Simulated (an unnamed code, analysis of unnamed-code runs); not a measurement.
# V_O (F centre) (0) in a 64-atom cell of MgO (Fm-3m)

Aim: the structure, spin and electronic states of V_O (F centre) in MgO (Fm-3m) with charge 0. The model is a cell of 64 host atoms with 1 O taken out.

Program: the unnamed code. Level of theory: plane-wave PAW DFT, PBE; relaxation and single points of a defect supercell. Results are calculated unless marked as measured.

### Step 1. Set-up

The cell holds 63 atoms: 32 Mg and 31 O. Its edges and angles: a = 8.507 Å, b = 8.507 Å, c = 8.507 Å, α = 90.0°, β = 90.0°, γ = 90.0°. It derives from MgO (space group Fm-3m). Nearest the centre at fractional (0.250, 0.500, 0.500): Mg12 at 2.13 Å, Mg27 at 2.13 Å, Mg28 at 2.13 Å, Mg19 at 2.13 Å, Mg25 at 2.13 Å, Mg56 at 2.13 Å, O14 at 3.01 Å, O8 at 3.01 Å.

As a file:

```xyz
63
Lattice="8.5074 0.0000 0.0000 0.0000 8.5074 0.0000 0.0000 0.0000 8.5074" Properties=species:S:1:pos:R:3 pbc="T T T"
Mg    0.0000    0.0000    0.0000
Mg    0.0000    2.1269    2.1269
Mg    2.1269    0.0000    2.1269
Mg    2.1269    2.1269    0.0000
O     0.0000    0.0000    2.1269
O     0.0000    2.1269    0.0000
O     2.1269    0.0000    0.0000
O     2.1269    2.1269    2.1269
Mg    0.0000    0.0000    4.2537
Mg    0.0000    2.1269    6.3806
Mg    2.1269    0.0000    6.3806
Mg    2.1269    2.1269    4.2537
O     0.0000    0.0000    6.3806
O     0.0000    2.1269    4.2537
O     2.1269    0.0000    4.2537
O     2.1269    2.1269    6.3806
Mg    0.0000    4.2537    0.0000
Mg    0.0000    6.3806    2.1269
Mg    2.1269    4.2537    2.1269
Mg    2.1269    6.3806    0.0000
O     0.0000    4.2537    2.1269
O     0.0000    6.3806    0.0000
O     2.1269    4.2537    0.0000
O     2.1269    6.3806    2.1269
Mg    0.0000    4.2537    4.2537
Mg    0.0000    6.3806    6.3806
Mg    2.1269    4.2537    6.3806
Mg    2.1269    6.3806    4.2537
O     0.0000    4.2537    6.3806
O     0.0000    6.3806    4.2537
O     2.1269    6.3806    6.3806
Mg    4.2537    0.0000    0.0000
Mg    4.2537    2.1269    2.1269
Mg    6.3806    0.0000    2.1269
Mg    6.3806    2.1269    0.0000
O     4.2537    0.0000    2.1269
O     4.2537    2.1269    0.0000
O     6.3806    0.0000    0.0000
O     6.3806    2.1269    2.1269
Mg    4.2537    0.0000    4.2537
Mg    4.2537    2.1269    6.3806
Mg    6.3806    0.0000    6.3806
Mg    6.3806    2.1269    4.2537
O     4.2537    0.0000    6.3806
O     4.2537    2.1269    4.2537
O     6.3806    0.0000    4.2537
O     6.3806    2.1269    6.3806
Mg    4.2537    4.2537    0.0000
Mg    4.2537    6.3806    2.1269
Mg    6.3806    4.2537    2.1269
Mg    6.3806    6.3806    0.0000
O     4.2537    4.2537    2.1269
O     4.2537    6.3806    0.0000
O     6.3806    4.2537    0.0000
O     6.3806    6.3806    2.1269
Mg    4.2537    4.2537    4.2537
Mg    4.2537    6.3806    6.3806
Mg    6.3806    4.2537    6.3806
Mg    6.3806    6.3806    4.2537
O     4.2537    4.2537    6.3806
O     4.2537    6.3806    4.2537
O     6.3806    4.2537    4.2537
O     6.3806    6.3806    6.3806
```

The host's dielectric constants go in as inputs: 3.24 for the electrons alone, 11.19 with the ions, from a response run on this crystal (DFPT, PBE) at that run's own cell.

The cell's shortest repeat is 8.5 Å.

### Step 2. Geometry, PBE

Random displacements of about 0.05 Å break the site symmetry at the start, so that the relaxation can reach a distorted minimum if there is one. Forces are taken at the zone centre alone.

Contents of q0.relax_smeared/input.yaml:

```yaml
crystal:
  lattice:
    - [4.2537018, 0.0, 0.0]
    - [0.0, 4.2537018, 0.0]
    - [0.0, 0.0, 4.2537018]
  atoms:
    - { symbol: Mg, position: [0.0, 0.0, 0.0] }
    - { symbol: Mg, position: [0.0, 0.5, 0.5] }
    - { symbol: Mg, position: [0.5, 0.0, 0.5] }
    - { symbol: Mg, position: [0.5, 0.5, 0.0] }
    - { symbol: O, position: [0.0, 0.0, 0.5] }
    - { symbol: O, position: [0.0, 0.5, 0.0] }
    - { symbol: O, position: [0.5, 0.0, 0.0] }
    - { symbol: O, position: [0.5, 0.5, 0.5] }
  supercell: [2, 2, 2]
  defects: [{ vacancy: 30 }]
basis:
  ecutwfc: 420
  xc_grid: 2
hamiltonian:
  xc: pbe
kpoints:
  mp_grid: { grid: [1, 1, 1] }
scf:
  occupations: { method: fermi_dirac, width: 0.01 }
  max_iter: 60
output:
  forces: true
  charged_corrections: { epsilon: 3.24, static_epsilon: 11.19 }
relax:
  f_tol: 0.01
  max_steps: 80
  random_displacement: { amplitude: 0.05, seed: 8 }
checkpoint:
  write: "../q0.relax_smeared.run"
  compress: false
  write_wavefunctions: true
  write_every: 100000
```

The run is started by

```bash
$ dft run input.yaml --threads 4 --pin off --max-ram 7536MiB --backend cpu --events-out ev --progress --plain --runs-dir out
```

Numbers of over 12 decimals in the logs are rounded to 6 here.

The log of the run:

```text
[... repeated set-up lines and file paths are left out, and long positions are rounded to six places ...]
Engine: dft, x86_64-unknown-linux-gnu
Pseudopotentials: kind: paw
Pseudopotential: Mg, paw, valence charge 10, recommended cutoff 420 eV (normal), Mg.paw
Pseudopotential: O, paw, valence charge 6, recommended cutoff 420 eV (normal), O.paw
Functional definition: PBE
  parameter kappa = 0.804
  parameter beta = 0.066725
  exchange = pbe_x(kappa = kappa, mu = beta*pi^2/3)
  correlation = pbe_c(beta = beta)
Crystal: 63 atoms, lattice volume = 615.731 Å³
Basis set: ecut = 420 eV, 12053 PW (Γ), exchange–correlation on 120×120×120 points (8 copies of the dense FFT grid, shifted against one another)
Bands: 316, of which v1, the nominal top of the filled ones, is band 253 counted from 1 (252 counted from 0)
Symmetry: 1 space group operations
k-points: 1
Non-local potential: Mg, projectors of the file, l = 0: 3, l = 1: 2, l = 2: 1
Non-local potential: O, projectors of the file, l = 0: 2, l = 1: 2, l = 2: 1
PAW form: soft (Blöchl's): semilocal exchange-correlation on the pseudo side does not see the compensation charge
PAW one-centre angular grid: Mg, 110 points (default); XC on 64 Gauss nodes
PAW one-centre angular grid: O, 110 points (default); XC on 64 Gauss nodes
Initial density: superposition of atomic densities (neutral atoms: chi_scale 0, normalization atom), corrected by the library's trained network
Initial wavefunctions: pseudopotential atomic-orbital guess
Functional: x = pbe(κ = 0.804, μ = 0.219515), c = pbe(β = 0.066725)
SCF iter   1: F=—  HF=-79239.806552 eV  |F-HF|=—  |Δ(HF+E_count)|=         —  Δρ=1.61e-3  dr2=1.29e-2  ethr=1.77e-3  ⟨swp⟩=6.0  Hψ=1223  notcnv=0  defer=8
preconditioner: auto → Resta (q_TF=auto, 2.640 Å⁻¹)  ε∞=3.4  [insulator: Δε(μ)=2.779 eV  Ē_g=15.382 eV  σ=0.010 eV  W_gap=1.00  n_scr=178 (ndim 8)  ℏωp=23.7 eV  f_vac=0.000  D(μ)=0.00/eV (n_scr^D=0)  ε∞_Penn≈3.4]
SCF iter   2: F=—  HF=-79239.797504 eV  |F-HF|=—  |Δ(HF+E_count)|=   9.05e-3  Δρ=7.01e-4  dr2=3.24e-3  ethr=2.55e-6  ⟨swp⟩=2.0  Hψ=493  notcnv=0  defer=59
SCF iter   3: F=—  HF=-79239.798044 eV  |F-HF|=—  |Δ(HF+E_count)|=   5.40e-4  Δρ=1.85e-4  dr2=3.89e-4  ethr=6.40e-7  ⟨swp⟩=2.0  Hψ=348  notcnv=0  defer=59
SCF iter   4: F=—  HF=-79239.790156 eV  |F-HF|=—  |Δ(HF+E_count)|=   7.89e-3  Δρ=5.57e-5  dr2=2.29e-5  ethr=7.69e-8  ⟨swp⟩=2.0  Hψ=511  notcnv=0  defer=59
iter 5 did not close the SCF: its close was put off for the readings that it lacked (scf_convergence_deferred on its scf_iter line)
SCF iter   5: F=-79239.790156 eV  HF=-79239.790156 eV  |F-HF|=4.47e-7  |Δ(HF+E_count)|=   3.87e-7  Δρ=1.82e-5  dr2=1.96e-6  ethr=4.52e-9  ⟨swp⟩=2.0  Hψ=478  notcnv=0  defer=59
SCF iter   6: F=-79239.790156 eV  HF=-79239.790156 eV  |F-HF|=4.13e-8  |Δ(HF+E_count)|=   2.17e-7  Δρ=4.34e-6  dr2=1.06e-7  ethr=3.88e-10  ⟨swp⟩=2.0  Hψ=1028  notcnv=0
SCF 1 converged in 6 iterations: F = -79239.790156 eV  dr2 = 1.06e-7
  greatest PAW one-centre occupation: 1.000 electrons in one spin orbital (limit 2), on the Mg atom at site 33 (counted from 0), in its partial waves of l = 0
relax step   1: F+E_penalty+E_count = -79239.79015645 eV  Δ(F+E_penalty+E_count) = +0.000e0 eV  max|allowed force component| = 8.739e-1 eV/Å  Δτ_max = 0.0000 Å  (6 SCF iters, dr2 threshold 2.50e-6 eV, accepted)
[... the SCF cycles and remarks between the steps are left out from here to the last step ...]
relax step   2: F+E_penalty+E_count = -79240.40194914 eV  Δ(F+E_penalty+E_count) = -6.118e-1 eV  max|allowed force component| = 4.796e-1 eV/Å  Δτ_max = 0.0488 Å  (6 SCF iters, dr2 threshold 4.77e-5 eV, accepted)
relax step   3: F+E_penalty+E_count = -79240.70477628 eV  Δ(F+E_penalty+E_count) = -3.028e-1 eV  max|allowed force component| = 1.134e-2 eV/Å  Δτ_max = 0.0539 Å  (6 SCF iters, dr2 threshold 1.44e-5 eV, accepted)
relax step   4: F+E_penalty+E_count = -79240.70477786 eV  Δ(F+E_penalty+E_count) = -1.580e-6 eV  max|allowed force component| = 1.137e-2 eV/Å  Δτ_max = 0.0000 Å  (6 SCF iters, accepted)
SCF iter   1: F=—  HF=-79240.717630 eV  |F-HF|=—  |Δ(HF+E_count)|=         —  Δρ=1.40e-4  dr2=7.59e-5  ethr=1.64e-7  ⟨swp⟩=7.0  Hψ=868  notcnv=0  defer=59
SCF iter   2: F=—  HF=-79240.704916 eV  |F-HF|=—  |Δ(HF+E_count)|=   1.27e-2  Δρ=7.63e-5  dr2=2.40e-5  ethr=1.50e-8  ⟨swp⟩=2.0  Hψ=617  notcnv=0  defer=59
SCF iter   3: F=—  HF=-79240.704912 eV  |F-HF|=—  |Δ(HF+E_count)|=   3.83e-6  Δρ=2.31e-5  dr2=1.66e-6  ethr=4.74e-9  ⟨swp⟩=2.0  Hψ=478  notcnv=0  defer=59
SCF iter   4: F=—  HF=-79240.704911 eV  |F-HF|=—  |Δ(HF+E_count)|=   7.31e-7  Δρ=8.87e-6  dr2=2.03e-7  ethr=3.28e-10  ⟨swp⟩=2.0  Hψ=510  notcnv=0  defer=59
iter 5 did not close the SCF: its close was put off for the readings that it lacked (scf_convergence_deferred on its scf_iter line)
SCF iter   5: F=-79240.704911 eV  HF=-79240.704911 eV  |F-HF|=2.63e-9  |Δ(HF+E_count)|=   2.68e-8  Δρ=1.08e-6  dr2=5.29e-9  ethr=4.02e-11  ⟨swp⟩=2.0  Hψ=510  notcnv=0  defer=59
SCF iter   6: F=-79240.704911 eV  HF=-79240.704911 eV  |F-HF|=5.82e-11  |Δ(HF+E_count)|=  8.29e-10  Δρ=4.15e-7  dr2=5.73e-10  ethr=1.04e-12  ⟨swp⟩=1.0  Hψ=830  notcnv=0
SCF 5 converged in 6 iterations: F = -79240.704911 eV  dr2 = 5.73e-10
relax step   5: F+E_penalty+E_count = -79240.70491146 eV  Δ(F+E_penalty+E_count) = -1.336e-4 eV  max|allowed force component| = 1.053e-3 eV/Å  Δτ_max = 0.0014 Å  (6 SCF iters, accepted)
NSCF: frozen V_eff on 1 k-points
the band table was solved once a step of the walk had ended and its energy, with any forces and stress, was formed, with the checks that follow a solve (1114 applications of the Hamiltonian). They found nothing against the state; [...]
SCF converged after 6 iterations
Free energy (F): -79240.704911 eV
Harris-Foulkes:  -79240.704911 eV  (|F-HF|=5.82e-11)
Internal energy: -79240.704911 eV  (E = F + TS)
E sigma→0 (E₀):  -79240.704911 eV
Fermi energy:    11.261621 eV
--- Per-component energies (eV) ---
  E_band       = -9620.362946
  E_kinetic    = 7983.807241
  E_local      = -52225.522470  (includes V_loc(G=0)·N_el)
  E_nonlocal   = 4521.510105
  E_hartree    = 18142.150236
  E_xc         = -3285.509520
  E_vxc        = -4210.072230  (∫ρ·V_xc dr)
  E_paw        = -14246.573091  (= ΣΔE_a)
  E_vpaw       = -1974.462372  (= ΣTr[D̂ρ^β])
  E_aug_tail   = 0.076604  (compensation charges beyond the density's cutoff)
  E_ewald      = -40130.644017
  E_smearing   = -0.000000  (= −TS)
  E_closure    = 0.000000  (closes the sum)
  Σ components = -79240.704911   (vs F -79240.704911, Δ=0.00e0)
--- Forces (eV/Å), atoms counted from 1 ---
  atom   1  Mg     0.00030881    -0.00001343    -0.00019586
  atom   2  Mg    -0.00005138     0.00004588    -0.00014867
  [... 5 atoms left out ...]
  atom   8  O     -0.00012288    -0.00050010    -0.00083030
  [... 3 atoms left out ...]
  atom  12  Mg     0.00013787     0.00077062     0.00004734
  [... 1 atom left out ...]
  atom  14  O     -0.00098481    -0.00083444     0.00006817
  [... 4 atoms left out ...]
  atom  19  Mg    -0.00003816     0.00000490     0.00025161
  [... 4 atoms left out ...]
  atom  24  O      0.00006909     0.00068931    -0.00039678
  atom  25  Mg     0.00057037    -0.00037684     0.00034154
  [... 1 atom left out ...]
  atom  27  Mg     0.00011516     0.00024927    -0.00103772
  atom  28  Mg    -0.00009916    -0.00062645     0.00043863
  [... 2 atoms left out ...]
  atom  31  O     -0.00000371     0.00069730     0.00065827
  [... 24 atoms left out ...]
  atom  56  Mg    -0.00062112    -0.00044138     0.00044229
  [... 7 atoms left out ...]
  max |Σ_I F_I| component: 4.92e-4 eV/Å
--- Band table (eV) ---
  k-point 0: bands = ["-64.7905", "-64.7883", "-64.7883", "-64.7883", [... 308 left out ...] "19.4323", "19.4323", "19.4818", "19.5305"]
--- Relaxed structure (5 steps of the walk, 5 accepted, 0 SCFs on fresh bases) ---
  F+E_penalty+E_count = -79240.70491146 eV   max|allowed force component| = 1.053e-3 eV/Å
  atoms:
    - { symbol: Mg, position: [-0.000720, 0.000425, -0.000356] }
    - { symbol: Mg, position: [-0.000573, 0.250483, 0.249702] }
    [... 5 atoms left out ...]
    - { symbol: O, position: [0.249369, 0.250283, 0.249502] }
    [... 3 atoms left out ...]
    - { symbol: Mg, position: [0.249368, 0.247273, 0.499641] }
    [... 1 atom left out ...]
    - { symbol: O, position: [-0.000767, 0.250288, 0.499640] }
    [... 4 atoms left out ...]
    - { symbol: Mg, position: [0.249368, 0.500424, 0.246497] }
    [... 4 atoms left out ...]
    - { symbol: O, position: [0.249367, 0.750565, 0.249498] }
    - { symbol: Mg, position: [-0.003782, 0.500431, 0.499637] }
    [... 1 atom left out ...]
    - { symbol: Mg, position: [0.249367, 0.500424, 0.752798] }
    - { symbol: Mg, position: [0.249369, 0.753575, 0.499637] }
    [... 2 atoms left out ...]
    - { symbol: O, position: [0.249368, 0.750566, 0.749779] }
    [... 24 atoms left out ...]
    - { symbol: Mg, position: [0.502518, 0.500430, 0.499636] }
    [... 7 atoms left out ...]
```

Run time: 7.3 s. Hardware: 4 threads of AMD EPYC 9R45, shared host; peak memory 0.96 GiB.

Relaxation path:

```csv
step,energy less that of the first step (eV),largest force component (eV/Å)
1,0.0000,0.8739
2,-0.6118,0.4796
3,-0.9146,0.0113
4,-0.9146,0.0114
5,-0.9148,0.0011
```

The atoms that moved most (Å, from the sites as typed, ahead of the random displacement, the mean shift of all atoms taken out):

```csv
atom,dx,dy,dz,length
Mg27,0.000,0.000,0.027,0.027
Mg12,0.000,-0.027,0.000,0.027
Mg56,0.027,0.000,0.000,0.027
Mg25,-0.027,0.000,0.000,0.027
Mg28,0.000,0.027,0.000,0.027
Mg19,0.000,0.000,-0.027,0.027
Mg59,0.000,0.006,0.000,0.006
Mg48,0.006,0.000,0.000,0.006
```

The largest force component ends at 0.0011 eV/Å, within the tolerance of 0.01 eV/Å. The energy fell by 0.91 eV, counted from the randomly displaced start.

Neighbours of the ideal centre at the end:

```
atom  distance (Å)
Mg56         2.148
Mg12         2.150
Mg27         2.151
Mg19         2.157
Mg28         2.157
Mg25         2.159
 O45         3.003
 O60         3.003
 O16         3.005
 O52         3.008
 O61         3.008
  O8         3.009
 O31         3.010
 O14         3.011
 O29         3.011
 O24         3.014
```

(Part 1 of 2 ends here.)

[Logs are printed without paths, hosts, clocks, repeated set-up lines and the standing remarks that a program may print on its own settings, such as how far it seeks lower states.]

[Hosts, paths, dates, database ids (printed as entryN), source tags and the programs' standing remarks are cut or masked in the printed files.]

[A defect's name tells the site on which it was built; relaxed atoms can leave that site.]

[For some hosts the program warned that the k-mesh of the response run may be too coarse for force constants and the static dielectric constant; such warnings are not shown here.]
